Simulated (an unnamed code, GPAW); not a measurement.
# Polarisability and absorbance of two-dimensional CdBrCl (model structure)

Wanted: the polarisability per area and the absorbance of a CdBrCl (model structure) sheet. The structure is a model built here, which may or may not match a known phase. The cell is first relaxed with the unnamed code.

Calculated with GPAW 26.7.0; DFT, revPBE, plane-wave PAW (GPAW data sets), scalar-relativistic, RPA, optical limit.

## 1. The structure

The cell holds 3 atoms: 1 Cd, 1 Br and 1 Cl. Cell: a = 3.783 Å, b = 3.783 Å, c = 29.761 Å, α = 90.0°, β = 90.0°, γ = 60.0°. The Br of the upper face replaced by Cl in a single layer of CdBr2. Vacuum lies along c. The height across the vacuum is the one that the program set for its solve, not the one typed.

Coordinates:

```cif
data_structure
_symmetry_space_group_name_H-M 'P 1'
_symmetry_Int_Tables_number 1
_cell_length_a 3.7834
_cell_length_b 3.7834
_cell_length_c 29.7608
_cell_angle_alpha 90.000
_cell_angle_beta 90.000
_cell_angle_gamma 60.000
_cell_volume 368.92
loop_
_atom_site_label
_atom_site_type_symbol
_atom_site_fract_x
_atom_site_fract_y
_atom_site_fract_z
_atom_site_occupancy
Cd1 Cd 0.66667 0.66667 0.32109 1
Br2 Br 0.33333 0.33333 0.27102 1
Cl3 Cl 0.00000 0.00000 0.37116 1
```

## 2. Relaxation

Spectra hang on bond lengths, so the cell is first brought to its minimum.

This step: DFT, revPBE, plane-wave PAW, default files, scalar-relativistic, relaxation (unnamed code).

The input, input.yaml:

```yaml
crystal:
  lattice:
    - [3.7833593773, 0.0, 0.0]
    - [1.8916796886, 3.2764853324, 0.0]
    - [0.0, 0.0, 19.11166667]
  atoms:
    - { symbol: Cd, position: [0.6666666667, 0.6666666667, 0.5] }
    - { symbol: Br, position: [0.3333333333, 0.3333333333, 0.42202686] }
    - { symbol: Cl, position: [0.0, 0.0, 0.57797314] }
  periodic: [true, true, false]
kpoints:
  mp_grid: { grid: [7, 7, 1] }
scf:
  occupations: { method: fermi_dirac, width: 0.05 }
hamiltonian:
  xc: revpbe
output:
  forces: true
  stress: true
  write_density: true
  write_potential: true
  elf: true
  volumetric_format: npy
relax:
  f_tol: 0.02
  max_steps: 50
  cell: {}
```

Run with:

```sh
$ dft run input.yaml --threads 1 --pin off --max-ram 4096MiB --backend cpu --events-out ev --progress --plain --runs-dir out
```

Numbers of over 12 decimals in the logs are rounded to 6 here.

The program printed:

```text
Warning: crystal.periodic: the lattice vector that does not repeat stood 0.000° off the slab's normal, 19.112 Å along it as the deck builds it. The run solves the slab on a vector along the normal, 29.761 Å long, with every atom where it was (on the deck's vector they left 16.13 Å outside them, and the widest stretch free of ions among them is 1.49 Å). A fractional position that the run reports is one of the run's ce [...]
crystal.periodic: the lattice vector that does not repeat stood 0.000° off the slab's normal, 19.112 Å along it as the deck builds it. The run solves the slab on a vector along the normal, 29.761 Å long, with every atom where it was (on the deck's vector they left 16.13 Å outside them, and the widest stretch free of ions among them is 1.49 Å). A fractional position that the run reports is one of the run's cell, which [...]
Engine: dft, aarch64-unknown-linux-gnu
Pseudopotentials: kind: paw
Pseudopotential: Cd, paw, valence charge 20, recommended cutoff 420 eV (normal), Cd.paw
Pseudopotential: Br, paw, valence charge 7, recommended cutoff 420 eV (normal), Br.paw
Pseudopotential: Cl, paw, valence charge 7, recommended cutoff 420 eV (normal), Cl.paw
Functional definition: revPBE
  parameter kappa = 1.245
  parameter beta = 0.066725
  exchange = pbe_x(kappa = kappa, mu = beta*pi^2/3)
  correlation = pbe_c(beta = beta)
Crystal: 3 atoms, lattice volume = 368.918 Å³
Basis set: ecut = 420 eV, 7239 PW (Γ), exchange–correlation on 54×54×400 points (8 copies of the dense FFT grid, shifted against one another)
Bands: 21, of which v1, the nominal top of the filled ones, is band 17 counted from 1 (16 counted from 0)
Symmetry: 6 space group operations
Space group: P3m1 (ITA 156), of the structure as read, at distance tolerance 7.2e-5 Å
k-points: 8 of 49 (time reversal used)
Non-local potential: Cd, projectors of the file, l = 0: 3, l = 1: 2, l = 2: 2, l = 3: 1
Non-local potential: Br, projectors of the file, l = 0: 2, l = 1: 2, l = 2: 2
Non-local potential: Cl, projectors of the file, l = 0: 2, l = 1: 2, l = 2: 2
PAW form: soft (Blöchl's): semilocal exchange-correlation on the pseudo side does not see the compensation charge
PAW frozen core: Cd, regenerated for the run's functional, and the local potential with it (the file was generated under x = pbe(κ = 0.804, μ = 0.219515), c = pbe(β = 0.066725))
PAW frozen core: Br, regenerated for the run's functional, and the local potential with it (the file was generated under x = pbe(κ = 0.804, μ = 0.219515), c = pbe(β = 0.066725))
PAW frozen core: Cl, regenerated for the run's functional, and the local potential with it (the file was generated under x = pbe(κ = 0.804, μ = 0.219515), c = pbe(β = 0.066725))
PAW one-centre angular grid: Cd, 590 points (default); XC on 64 Gauss nodes
PAW one-centre angular grid: Br, 110 points (default); XC on 64 Gauss nodes
PAW one-centre angular grid: Cl, 110 points (default); XC on 64 Gauss nodes
Initial density: superposition of atomic densities (neutral atoms: chi_scale 0, normalization atom), corrected by the library's trained network
Initial wavefunctions: pseudopotential atomic-orbital guess
Functional: x = revpbe(κ = 1.245, μ = 0.219515), c = pbe(β = 0.066725)
SCF iter   1: F=—  HF=-12132.907167 eV  |F-HF|=—  |Δ(HF+E_count)|=         —  Δρ=1.12e-3  dr2=8.92e-3  ethr=1.77e-3  ⟨swp⟩=15.5  Hψ=1470  notcnv=0
preconditioner: auto → none  [insulator: Δε(μ)=4.014 eV  Ē_g=12.468 eV  σ=0.050 eV  W_gap=1.00  n_scr=16 (ndim 8)  ℏωp=9.9 eV  f_vac=0.780  D(μ)=0.00/eV (n_scr^D=0)  ε∞_Penn≈1.6]
SCF iter   2: F=—  HF=-12132.910585 eV  |F-HF|=—  |Δ(HF+E_count)|=   3.42e-3  Δρ=7.21e-4  dr2=1.07e-2  ethr=2.62e-5  ⟨swp⟩=3.5  Hψ=528  notcnv=0
SCF iter   3: F=—  HF=-12132.908707 eV  |F-HF|=—  |Δ(HF+E_count)|=   1.88e-3  Δρ=3.01e-4  dr2=6.52e-4  ethr=2.62e-5  ⟨swp⟩=4.2  Hψ=363  notcnv=0  defer=1
SCF iter   4: F=—  HF=-12132.908732 eV  |F-HF|=—  |Δ(HF+E_count)|=   2.43e-5  Δρ=1.38e-4  dr2=5.03e-5  ethr=1.92e-6  ⟨swp⟩=4.1  Hψ=409  notcnv=0
SCF iter   5: F=—  HF=-12132.908801 eV  |F-HF|=—  |Δ(HF+E_count)|=   6.97e-5  Δρ=5.39e-5  dr2=1.04e-5  ethr=1.48e-7  ⟨swp⟩=3.5  Hψ=439  notcnv=0
SCF iter   6: F=—  HF=-12132.908807 eV  |F-HF|=—  |Δ(HF+E_count)|=   5.41e-6  Δρ=1.54e-5  dr2=1.17e-6  ethr=3.06e-8  ⟨swp⟩=2.6  Hψ=299  notcnv=0
SCF iter   7: F=—  HF=-12132.908807 eV  |F-HF|=—  |Δ(HF+E_count)|=   2.54e-7  Δρ=4.74e-6  dr2=1.25e-7  ethr=3.43e-9  ⟨swp⟩=2.9  Hψ=339  notcnv=0
SCF iter   8: F=-12132.908807 eV  HF=-12132.908807 eV  |F-HF|=5.73e-9  |Δ(HF+E_count)|=   2.50e-8  Δρ=1.69e-6  dr2=9.57e-9  ethr=2.94e-10  ⟨swp⟩=13.6  Hψ=1536  notcnv=0
SCF 1 converged in 8 iterations: F = -12132.908807 eV  dr2 = 9.57e-9
  greatest PAW one-centre occupation: 1.000 electrons in one spin orbital (limit 2), on the Cd atom at site 0 (counted from 0), in its partial waves of l = 0
relax step   1: F+E_penalty+E_count = -12132.90880696 eV  Δ(F+E_penalty+E_count) = +0.000e0 eV  max|allowed force component| = 1.439e0 eV/Å  Δτ_max = 0.0000 Å  P = +5.483 N/m  Ω = 368.918 Å³  fix = [c, alpha, beta]  reactions: c +0.000 N/m  (8 SCF iters, dr2 threshold 1.00e-7 eV, accepted)
Crystal: 3 atoms, lattice volume = 382.303 Å³
Basis set: ecut = 420 eV, 7443 PW (Γ), exchange–correlation on 54×54×400 points (8 copies of the dense FFT grid, shifted against one another)
Initial density: handed on by an earlier stage of this run
Initial wavefunctions: those handed on with the density
iter 1 solved again at ethr=5.60e-4 eV; its pass at ethr=3.10e-3 eV (dr2=1.91e-1 eV) is discarded
SCF iter   1: F=—  HF=-12133.173853 eV  |F-HF|=—  |Δ(HF+E_count)|=         —  Δρ=3.02e-3  dr2=1.91e-1  ethr=5.60e-4  ⟨swp⟩=2.0  Hψ=1216  notcnv=0
preconditioner: auto → none  [insulator: Δε(μ)=3.441 eV  Ē_g=11.928 eV  σ=0.050 eV  W_gap=1.00  n_scr=16 (ndim 8)  ℏωp=9.7 eV  f_vac=0.771  D(μ)=0.00/eV (n_scr^D=0)  ε∞_Penn≈1.7]
SCF iter   2: F=—  HF=-12133.203663 eV  |F-HF|=—  |Δ(HF+E_count)|=   2.98e-2  Δρ=3.87e-3  dr2=3.95e-1  ethr=5.60e-4  ⟨swp⟩=5.4  Hψ=616  notcnv=0
SCF iter   3: F=—  HF=-12133.134582 eV  |F-HF|=—  |Δ(HF+E_count)|=   6.91e-2  Δρ=1.62e-3  dr2=2.11e-2  ethr=5.60e-4  ⟨swp⟩=3.9  Hψ=350  notcnv=0
SCF iter   4: F=—  HF=-12133.132214 eV  |F-HF|=—  |Δ(HF+E_count)|=   2.37e-3  Δρ=4.33e-4  dr2=7.73e-4  ethr=6.19e-5  ⟨swp⟩=2.9  Hψ=333  notcnv=0
SCF iter   5: F=—  HF=-12133.132091 eV  |F-HF|=—  |Δ(HF+E_count)|=   1.22e-4  Δρ=1.74e-4  dr2=9.45e-5  ethr=2.27e-6  ⟨swp⟩=3.1  Hψ=334  notcnv=0
SCF iter   6: F=—  HF=-12133.132128 eV  |F-HF|=—  |Δ(HF+E_count)|=   3.62e-5  Δρ=1.08e-4  dr2=1.11e-4  ethr=2.78e-7  ⟨swp⟩=3.1  Hψ=364  notcnv=0
[...]
SCF iter   3: F=—  HF=-12133.207454 eV  |F-HF|=—  |Δ(HF+E_count)|=   1.08e-3  Δρ=4.95e-4  dr2=2.57e-3  ethr=2.15e-5  ⟨swp⟩=2.6  Hψ=295  notcnv=0
SCF iter   4: F=—  HF=-12133.207158 eV  |F-HF|=—  |Δ(HF+E_count)|=   2.96e-4  Δρ=2.64e-4  dr2=4.84e-4  ethr=7.54e-6  ⟨swp⟩=2.2  Hψ=260  notcnv=0
SCF iter   5: F=—  HF=-12133.207088 eV  |F-HF|=—  |Δ(HF+E_count)|=   7.01e-5  Δρ=1.09e-4  dr2=4.50e-5  ethr=1.42e-6  ⟨swp⟩=2.4  Hψ=268  notcnv=0
SCF iter   6: F=—  HF=-12133.207080 eV  |F-HF|=—  |Δ(HF+E_count)|=   8.01e-6  Δρ=2.76e-5  dr2=2.54e-6  ethr=1.32e-7  ⟨swp⟩=2.4  Hψ=272  notcnv=0
SCF iter   7: F=-12133.207081 eV  HF=-12133.207081 eV  |F-HF|=1.93e-9  |Δ(HF+E_count)|=   5.54e-7  Δρ=3.82e-6  dr2=6.56e-8  ethr=8.82e-10  ⟨swp⟩=12.4  Hψ=1825  notcnv=0
SCF 3 converged in 7 iterations: F = -12133.207081 eV  dr2 = 6.56e-8
relax step   3: F+E_penalty+E_count = -12133.20708070 eV  Δ(F+E_penalty+E_count) = -7.498e-2 eV  max|allowed force component| = 1.716e-1 eV/Å  Δτ_max = 0.0955 Å  P = +0.898 N/m  Ω = 402.259 Å³  energy of the carried Pulay correction = -1.224e-3 eV  fix = [c, alpha, beta]  reactions: c +0.000 N/m  (7 SCF iters, dr2 threshold 3.00e-7 eV, accepted)
[...]
relax step   4: F+E_penalty+E_count = -12133.22673676 eV  Δ(F+E_penalty+E_count) = -1.966e-2 eV  max|allowed force component| = 3.497e-2 eV/Å  Δτ_max = 0.0531 Å  P = +0.228 N/m  Ω = 418.577 Å³  energy of the carried Pulay correction = -1.775e-3 eV  fix = [c, alpha, beta]  reactions: c +0.000 N/m  (7 SCF iters, dr2 threshold 3.00e-7 eV, accepted)
[...]
relax step   5: F+E_penalty+E_count = -12133.22746118 eV  Δ(F+E_penalty+E_count) = -7.244e-4 eV  max|allowed force component| = 1.175e-2 eV/Å  Δτ_max = 0.0051 Å  P = +0.037 N/m  Ω = 422.073 Å³  energy of the carried Pulay correction = -1.890e-3 eV  fix = [c, alpha, beta]  reactions: c +0.000 N/m  (5 SCF iters, dr2 threshold 7.74e-8 eV, accepted)
Basis set: ecut = 420 eV, 8271 PW (Γ), exchange–correlation on 60×60×400 points (8 copies of the dense FFT grid, shifted against one another)
Initial wavefunctions: pseudopotential atomic-orbital guess (no wavefunctions were taken with the density)
iter 1 solved again at ethr=2.05e-6 eV; its pass at ethr=3.10e-3 eV (dr2=6.98e-4 eV) is discarded
SCF iter   1: F=—  HF=-12133.228726 eV  |F-HF|=—  |Δ(HF+E_count)|=         —  Δρ=8.26e-5  dr2=4.66e-6  ethr=2.05e-6  ⟨swp⟩=4.4  Hψ=1952  notcnv=0
eigensolver tolerance schedule: the retry pair's looser diagonalisation over-reported the residual by 148.80 of it (diagonalisation noise at 0.11 of the residual, at the tolerance the schedule requests for it); recorded, not acted on — ethr = c·dr2/N_el stays at c = 1.0e-1
preconditioner: auto → Resta (q_TF=auto, 1.793 Å⁻¹)  ε∞=1.6  [insulator: Δε(μ)=3.327 eV  Ē_g=11.955 eV  σ=0.050 eV  W_gap=1.00  n_scr=22 (ndim 8)  ℏωp=9.2 eV  f_vac=0.783  D(μ)=0.00/eV (n_scr^D=0)  ε∞_Penn≈1.6  vacuum switching on, ρ_ref=1.0e-2 e/Å³]
SCF iter   2: F=—  HF=-12133.228858 eV  |F-HF|=—  |Δ(HF+E_count)|=   1.32e-4  Δρ=3.81e-5  dr2=1.16e-6  ethr=1.37e-8  ⟨swp⟩=3.0  Hψ=369  notcnv=0
SCF iter   3: F=—  HF=-12133.228893 eV  |F-HF|=—  |Δ(HF+E_count)|=   3.50e-5  Δρ=1.13e-5  dr2=1.61e-7  ethr=3.41e-9  ⟨swp⟩=3.0  Hψ=314  notcnv=0
SCF iter   4: F=—  HF=-12133.228898 eV  |F-HF|=—  |Δ(HF+E_count)|=   4.99e-6  Δρ=1.62e-6  dr2=6.28e-9  ethr=4.75e-10  ⟨swp⟩=2.6  Hψ=342  notcnv=0
SCF iter   5: F=—  HF=-12133.228898 eV  |F-HF|=—  |Δ(HF+E_count)|=   1.95e-7  Δρ=6.28e-7  dr2=8.96e-10  ethr=1.85e-11  ⟨swp⟩=2.9  Hψ=326  notcnv=0
SCF iter   6: F=—  HF=-12133.228898 eV  |F-HF|=—  |Δ(HF+E_count)|=   3.27e-8  Δρ=2.36e-7  dr2=5.20e-10  ethr=2.63e-12  ⟨swp⟩=2.2  Hψ=281  notcnv=0
SCF iter   7: F=-12133.228898 eV  HF=-12133.228898 eV  |F-HF|=9.09e-11  |Δ(HF+E_count)|=   4.30e-9  Δρ=5.69e-8  dr2=8.37e-12  ethr=1.00e-12  ⟨swp⟩=12.8  Hψ=1387  notcnv=0
SCF 6 converged in 7 iterations: F = -12133.228898 eV  dr2 = 8.37e-12
relax step   6: F+E_penalty+E_count = -12133.22889819 eV  Δ(F+E_penalty+E_count) = -1.437e-3 eV  max|allowed force component| = 1.159e-2 eV/Å  Δτ_max = 0.0000 Å  P = +0.038 N/m  Ω = 422.073 Å³  fix = [c, alpha, beta]  reactions: c +0.000 N/m  stress off target by 3.75e-2 N/m on what of the cell is left free  SCF on the basis re-selected at this cell (its energy is not comparable with the rows above)  (7 SCF iters)
basis re-selected at this cell: Δ(F+E_penalty+E_count) = -1.437e-3 eV, ΔP = +0.000 N/m vs the last step (what re-selecting the basis moved, of the pressure what is left beyond the Pulay correction that the steps carried, after the strain that the cell walked since its last selection, with what the two solves' SCF thresholds leave and, on support functions, any second-order correction that the steps lacked; it is no measure of the basis error at this ecutwfc). The dense FFT grid was sized anew with the basis: this SCF ran on 30×30×200 points, the steps before it on 27×27×200, so part of this shift can come from that change (see relax.cell in the input reference). [rest of the remark cut]
WARN: The output density's exchange-correlation potential varies sharply where the density is thin. Do not read a vacuum level from v_tot or v_xc, or from such a field of the output density. On a cell that repeats whose density bears no net charge and no dipole along the vacuum's axis use v_es (v_loc + v_h of the components); under efield.dipole_correction with no amplitude use v_es + v_field, which holds any externa [...]
SCF converged after 7 iterations
Free energy (F): -12133.228898 eV
Harris-Foulkes:  -12133.228898 eV  (|F-HF|=9.09e-11)
Internal energy: -12133.228898 eV  (E = F + TS)
E sigma→0 (E₀):  -12133.228898 eV
Fermi energy:    -5.724040 eV
--- Per-component energies (eV) ---
  E_band       = -957.399111
  E_kinetic    = 797.080305
  E_local      = -49932.312443  (includes V_loc(G=0)·N_el)
  E_nonlocal   = 132.460734
  E_hartree    = 24520.431628
  E_xc         = -547.476715
  E_vxc        = -444.491363  (∫ρ·V_xc dr)
  E_paw        = -7003.398333  (= ΣΔE_a)
  E_vpaw       = -550.999630  (= ΣTr[D̂ρ^β])
  E_aug_tail   = 0.000103  (compensation charges beyond the density's cutoff)
  E_ewald      = 19900.140099
  E_core_change = -0.154277  (= ΣΔE_core)
  E_smearing   = -0.000000  (= −TS)
  E_closure    = -0.000000  (closes the sum)
  Σ components = -12133.228898   (vs F -12133.228898, Δ=0.00e0)
--- Forces (eV/Å), atoms counted from 1 ---
  atom   1  Cd     0.00000000     0.00000000     0.00690004
  atom   2  Br     0.00000000     0.00000000    -0.01159165
  atom   3  Cl    -0.00000000    -0.00000000     0.00469220
  max |Σ_I F_I| component: 5.83e-7 eV/Å
--- 2D stress c σ (N/m, compression-positive) ---
        0.037548       0.000000      -0.000000
        0.000000       0.037548       0.000000
       -0.000000       0.000000       0.000000
  P = ½ c Tr σ = 0.0375 N/m
--- Band table (eV; the first three rows and the last of 8) ---
  k-point 0: bands = [... 13 lower, -8.2587, -8.0999, -7.4288, -7.4288, -4.1013, -1.7038 (-1.7038°), -0.4177, -0.2179]
  k-point 1: bands = [... 13 lower, -8.3779, -8.0375, -7.8505, -7.4758, -3.6656, -1.1403 (-1.1403°), -0.3289, -0.0537]
  k-point 2: bands = [... 13 lower, -8.6539, -8.4714, -7.8709, -7.5557, -3.2292, -0.9012 (-0.9012°), 0.3071, 0.6103]
  k-point 7: bands = [... 13 lower, -9.3929, -8.8923, -7.9582, -7.7238, -2.9412, 0.3735, 0.4846, 1.4425]
  ° read free of the cell's end (the report's vacuum.weakly_bound_levels)
--- Relaxed structure (5 steps of the walk, 5 accepted, 1 SCFs on fresh bases) ---
  F+E_penalty+E_count = -12133.22889819 eV   max|allowed force component| = 1.159e-2 eV/Å   (the final SCF, on the basis selected at the relaxed cell)
  cell:  # Å, volume = 422.0731 Å³
    - [4.046749, 3.087719692432474e-11, 0]
    - [2.023375, 3.504588, 0]
    - [0, 0, 29.760787]
  atoms:
    - { symbol: Cd, position: [0.666667, 0.666667, 0.323230] }
    - { symbol: Br, position: [0.333333, 0.333333, 0.269593] }
    - { symbol: Cl, position: [-3.62499727412299e-19, 3.624997274123034e-19, 0.370442] }
```

It took 42 s on 1 thread of Arm Neoverse V1, shared host; peak memory 0.52 GiB.

With the open boundary the program solves in a cell lengthened to 29.8 Å along the normal; volumes below are of that cell.

Relaxation path:

```
step  energy less that of the first step (eV)  largest force component (eV/Å)  volume (Å³)
   1                                   0.0000                          1.4386       368.92
   2                                  -0.2233                          0.3843       382.30
   3                                  -0.2983                          0.1716       402.26
   4                                  -0.3179                          0.0350       418.58
   5                                  -0.3187                          0.0117       422.07
  6*                                  -0.3201                          0.0116       422.07
```

Relaxation steps marked * repeat the geometry before them on a plane-wave basis chosen anew for their cell, so energy and pressure can jump there.

The run keeps the 6 symmetry operations that it works with, so distortions that break them were not tested.

```
cell as run  before  after  change
      a (Å)   3.783  4.047  +7.0 %
      b (Å)   3.783  4.047  +7.0 %
```

The atoms that moved most (Å, along periodic axes as changes of fractional coordinates times the final cell, across vacuum about the mean position):

```
atom     dx     dy      dz  length
 Cd1  0.000  0.000   0.064   0.064
 Br2  0.000  0.000  -0.042   0.042
 Cl3  0.000  0.000  -0.021   0.021
```

Final coordinates:

```xyz
3
Lattice="4.0467 0.0000 0.0000 2.0234 3.5046 0.0000 0.0000 0.0000 29.7608" Properties=species:S:1:pos:R:3
Cd    4.0467    2.3364    9.6196
Br    2.0234    1.1682    8.0233
Cl    0.0000    0.0000   11.0246
```

The relaxation ends with a largest force component of 0.012 eV/Å.

(Continued in part 2 of 2.)

[Machine, clock and banner lines and Python warnings are left out of the logs.]

[Logs are printed without paths, hosts, clocks, repeated set-up lines and the standing remarks that a program may print on its own settings, such as how far it seeks lower states.]

[Hosts, paths, dates, database ids (printed as entryN), source tags and the programs' standing remarks are cut or masked in the printed files.]
